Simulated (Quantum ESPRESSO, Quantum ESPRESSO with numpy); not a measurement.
Computed results, one entry a study.

```
Carriers in BeSe
1.0
     0.00000    2.53500    2.53500
     2.53500    0.00000    2.53500
     2.53500    2.53500    0.00000
Be Se
1 1
Direct
  0.00000 0.00000 0.00000
  0.75000 0.75000 0.75000
# method: DFT PBE, scalar-relativistic, plane waves, PseudoDojo norm-conserving pseudopotentials, table sr-pbe-0.4.1-standard
# program: Quantum ESPRESSO 7.5 and Quantum ESPRESSO with numpy post-processing
# settings of one run: cutoff 88 Ry, 8×8×8 k-mesh, fixed occupations, 18 bands
# cost: 4 runs, 81 s in all on 4 MPI ranks of Arm Neoverse V1, shared host (the runs of this entry)
# notes: The database entry behind the starting cell differs from later determinations by our own check (about 1.3 % short). The valence top is 3-fold degenerate, so holes have several branches whose masses depend on direction. Spin–orbit coupling, left out here, would split a branch off, which lowers the hole density of states and the p-type Seebeck coefficient. Semilocal functionals usually give gaps that are too small, and light masses that are too light along with them. Spin–orbit coupling is left out, which can shift and split bands of the heavier elements.
# gap: 2.536 eV, indirect
# valence-band maximum: Γ
# conduction-band minimum: X
# electron masses (mₑ): 0.26, 0.26, 0.856
# electron valleys: 3
# hole masses along [100], from the top branch down (mₑ): 0.447, 0.447, 0.245
# hole masses along [111], from the top branch down (mₑ): 1.07, 1.07, 0.15
# Seebeck coefficient at 300 K, n-type 1e19 cm⁻³ (x, y, z): -270, -270, -270 µV/K
# Seebeck coefficient at 300 K, p-type 1e19 cm⁻³ (x, y, z): 378, 378, 378 µV/K
```

[Launcher and loader lines and one remark on files are left out of these logs.]

[Logs are printed without paths, hosts, clocks, repeated set-up lines and the standing remarks that a program may print on its own settings, such as how far it seeks lower states.]

[Hosts, paths, dates, database ids (printed as entryN), source tags and the programs' standing remarks are cut or masked in the printed files.]
